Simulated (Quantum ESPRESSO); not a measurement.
# MnAu4: exchange couplings by hand from total energies

Can a spin model with one coupling foretell the energy of a further order of MnAu4?

Calculated with Quantum ESPRESSO 7.5; PBEsol; plane waves with GBRV 1.5 PBEsol potentials, no spin-orbit coupling.

**1. The starting structure**

It takes space group I4/m (No. 87, tetragonal). The conventional cell has a = 6.531 Å, b = 6.531 Å, c = 4.002 Å, α = 90.00°, β = 90.00°, γ = 90.00°. Nearest to Mn lie 12 Au at 2.86 to 2.93 Å. Au has 9 Au at 2.85 to 2.98 Å and 3 Mn at 2.86 to 2.93 Å nearest. Farther neighbours are not listed.

As a file:

```cif
data_structure
_symmetry_space_group_name_H-M 'P 1'
_symmetry_Int_Tables_number 1
_cell_length_a 5.0327
_cell_length_b 5.0327
_cell_length_c 5.0327
_cell_angle_alpha 99.096
_cell_angle_beta 99.096
_cell_angle_gamma 133.142
_cell_volume 85.34
loop_
_atom_site_label
_atom_site_type_symbol
_atom_site_fract_x
_atom_site_fract_y
_atom_site_fract_z
_atom_site_occupancy
Mn1 Mn 0.00000 0.00000 0.00000 1
Au2 Au 0.60154 0.79539 0.39693 1
Au3 Au 0.79539 0.39846 0.19384 1
Au4 Au 0.20461 0.60154 0.80616 1
Au5 Au 0.39846 0.20461 0.60307 1
```

The cell comes from Materials Project 2023-11-01, a database of computed structures, and need not be the stable phase.

**2. The parallel order**

All energies count from this run.

pw.in

```
&CONTROL
  calculation = 'scf'
  prefix = 'pwscf'
  outdir = './tmp'
  pseudo_dir = './pseudo'
  disk_io = 'nowf'
/
&SYSTEM
  ibrav = 0
  celldm(1) = 8
  nat = 5
  ntyp = 2
  ecutwfc = 40
  ecutrho = 280
  nbnd = 41
  occupations = 'smearing'
  smearing = 'fd'
  degauss = 0.00734986
  nspin = 2
  starting_magnetization(1) = 0.2333
  starting_magnetization(2) = 0
/
&ELECTRONS
  conv_thr = 1d-08
  electron_maxstep = 150
  mixing_beta = 0.3
/
ATOMIC_SPECIES
Mn     54.9380 mn_pbesol_v1.5.uspp.F.UPF
Au    196.9666 au_pbesol_v1.uspp.F.UPF
CELL_PARAMETERS alat
  -0.7713098232084    0.7713098232084    0.4726816080395
   0.7713098232084   -0.7713098232084    0.4726816080395
   0.7713098232084    0.7713098232084   -0.4726816080395
ATOMIC_POSITIONS crystal
Mn      0.0000000000    0.0000000000    0.0000000000
Au      0.6015449600    0.7953882600    0.3969332300
Au      0.7953882600    0.3984550400    0.1938433000
Au      0.2046117400    0.6015449600    0.8061567000
Au      0.3984550400    0.2046117400    0.6030667700
K_POINTS automatic
8 8 8 0 0 0
```

Run with:

```
$ OMP_NUM_THREADS=1 mpirun -n 4 pw.x -nk 4 -in pw.in > pw.out
```

The log of the run:

```text
Program PWSCF v.7.5 starts
     [... lines left out ...]
     number of atoms/cell      =            5
     [... lines left out ...]
     number of electrons       =        59.00
     number of Kohn-Sham states=           41
     kinetic-energy cutoff     =      40.0000  Ry
     charge density cutoff     =     280.0000  Ry
     scf convergence threshold =      1.0E-08
     [... lines left out ...]
      8 Sym. Ops., with inversion, found
     [... lines left out ...]
     number of k points=    78  Fermi-Dirac smearing, width (Ry)=  0.0073
     [... lines left out ...]
     iteration # 16     ecut=    40.00 Ry     beta= 0.30
     [... lines left out ...]
     Magnetic moment per site  (integrated on atomic sphere of radius R)
     atom   1 (R=0.278)  charge= 13.6689  magn=  4.0205
     atom   2 (R=0.278)  charge=  9.2722  magn=  0.0254
     atom   3 (R=0.278)  charge=  9.2722  magn=  0.0254
     atom   4 (R=0.278)  charge=  9.2722  magn=  0.0254
     atom   5 (R=0.278)  charge=  9.2722  magn=  0.0254
     [... lines left out ...]
     the Fermi energy is    14.8023 ev
!    total energy              =    -670.09977971 Ry
     estimated scf accuracy    <          6.2E-10 Ry
     smearing contrib. (-TS)   =      -0.00379295 Ry
     [... lines left out ...]
     total magnetization       =     4.16 Bohr mag/cell
     absolute magnetization    =     4.49 Bohr mag/cell
     convergence has been achieved in  16 iterations
   JOB DONE.
```

The job ended after 2.4 min (4 MPI ranks of Arm Neoverse V1, shared host; peak memory 0.91 GiB; 9.4 min of CPU time).

Spin moment in the atom's sphere by atom:

```
atom  spin moment in the atom's sphere (μB)
 Mn1                                   4.02
 Au2                                   0.03
 Au3                                   0.03
 Au4                                   0.03
 Au5                                   0.03
```

This step gave:

```yaml
smearing_term_ts: 0.05161 eV
magnetization: 4.16 μB
absolute_magnetization: 4.489 μB
final_state: ferromagnetic
```

**3. The orders used for the fit**

The other orders were run with the same settings, on meshes that hold the same points. Free energies are divided by the number of Mn atoms; q is in fractions of the reciprocal vectors of the first run's cell.

| order | atoms | mesh | free energy (eV) | eV per Mn | largest moment (μB) |
| --- | --- | --- | --- | --- | --- |
| F + | 5 | 8×8×8 | -9117.1720 | -9117.1720 | 4.02 |
| AF q=(0,0,1/2) +- | 10 | 8×8×4 | -18234.1875 | -9117.0938 | 4.05 |

**4. Counting neighbours**

With E = −Σ J e_i·e_j over ordered pairs of unit vectors, turning a neighbour from parallel to opposed costs 2J a Mn atom. So an order lies 2 Σ n J over the parallel one, n being the opposed neighbours in each shell.

```csv
shell,distance (Å),neighbours,"opposed in AF q=(0,0,1/2) +-","opposed in AF q=(1/2,1/2,1/2) +-"
J1,4.00,2,0,0
J2,5.03,8,4,8
J3,6.53,4,4,0
```

Only J2 is kept, as an effective coupling that takes up all reversed shells; nearer shells have no opposed neighbours in these orders and drop out.

**5. Solving**

```
2 × 4 × J2 = +78.2 meV    (AF q=(0,0,1/2) +-)
J2 = +9.78 meV
```

**6. The test**

The couplings now give the orders that were left out:

```
2 × 8 × (+9.78) = +156.5 meV    (AF q=(1/2,1/2,1/2) +-)
```

The runs themselves:

```
                order  atoms   mesh  free energy (eV)   eV per Mn  largest moment (μB)  over the parallel order (meV)  foretold (meV)
AF q=(1/2,1/2,1/2) +-     10  4×8×8       -18234.1600  -9117.0800                 4.07                          +92.0          +156.5
```

**7. One more shell**

One way to take up the miss is the next shell. Both differences then fix both couplings, and no order is left for a test.

```
2 × 4 × J2 + 2 × 4 × J3 = +78.2 meV    (AF q=(0,0,1/2) +-)
2 × 8 × J2 = +92.0 meV    (AF q=(1/2,1/2,1/2) +-)
J2 = +5.75 meV
J3 = +4.03 meV
```

**8. Summary of results**

```yaml
effective_j2_mn_mn_at_5p03_a: 9.78 meV
largest_miss_on_the_orders_left_out: 64 meV
j2_with_two_shells: 5.75 meV
j3_with_two_shells: 4.03 meV
```

In words: The model misses the order left out by 64 meV, 70 % of the largest energy difference, so it fails: these couplings alone don't describe the crystal. With the next shell added the couplings are J2 = +5.75 and J3 = +4.03 meV, untested. The largest moment changes by 1.2 % between the orders. Shells that were dropped are folded into the couplings or show in the miss. Energies are free energies at an electronic temperature of 1160 K, which lowers moments and differences where the moments are itinerant.

[Logs and program files are shortened in this print: banners, set-up blocks, solver, clock and traceback lines can be left out without a mark of their own.]

[Logs are printed without paths, hosts, clocks, repeated set-up lines and the standing remarks that a program may print on its own settings, such as how far it seeks lower states.]

[Hosts, paths, dates, database ids (printed as entryN), source tags and the programs' standing remarks are cut or masked in the printed files.]

[Where a cell is said to come from a database of computed structures, the database is the Materials Project.]
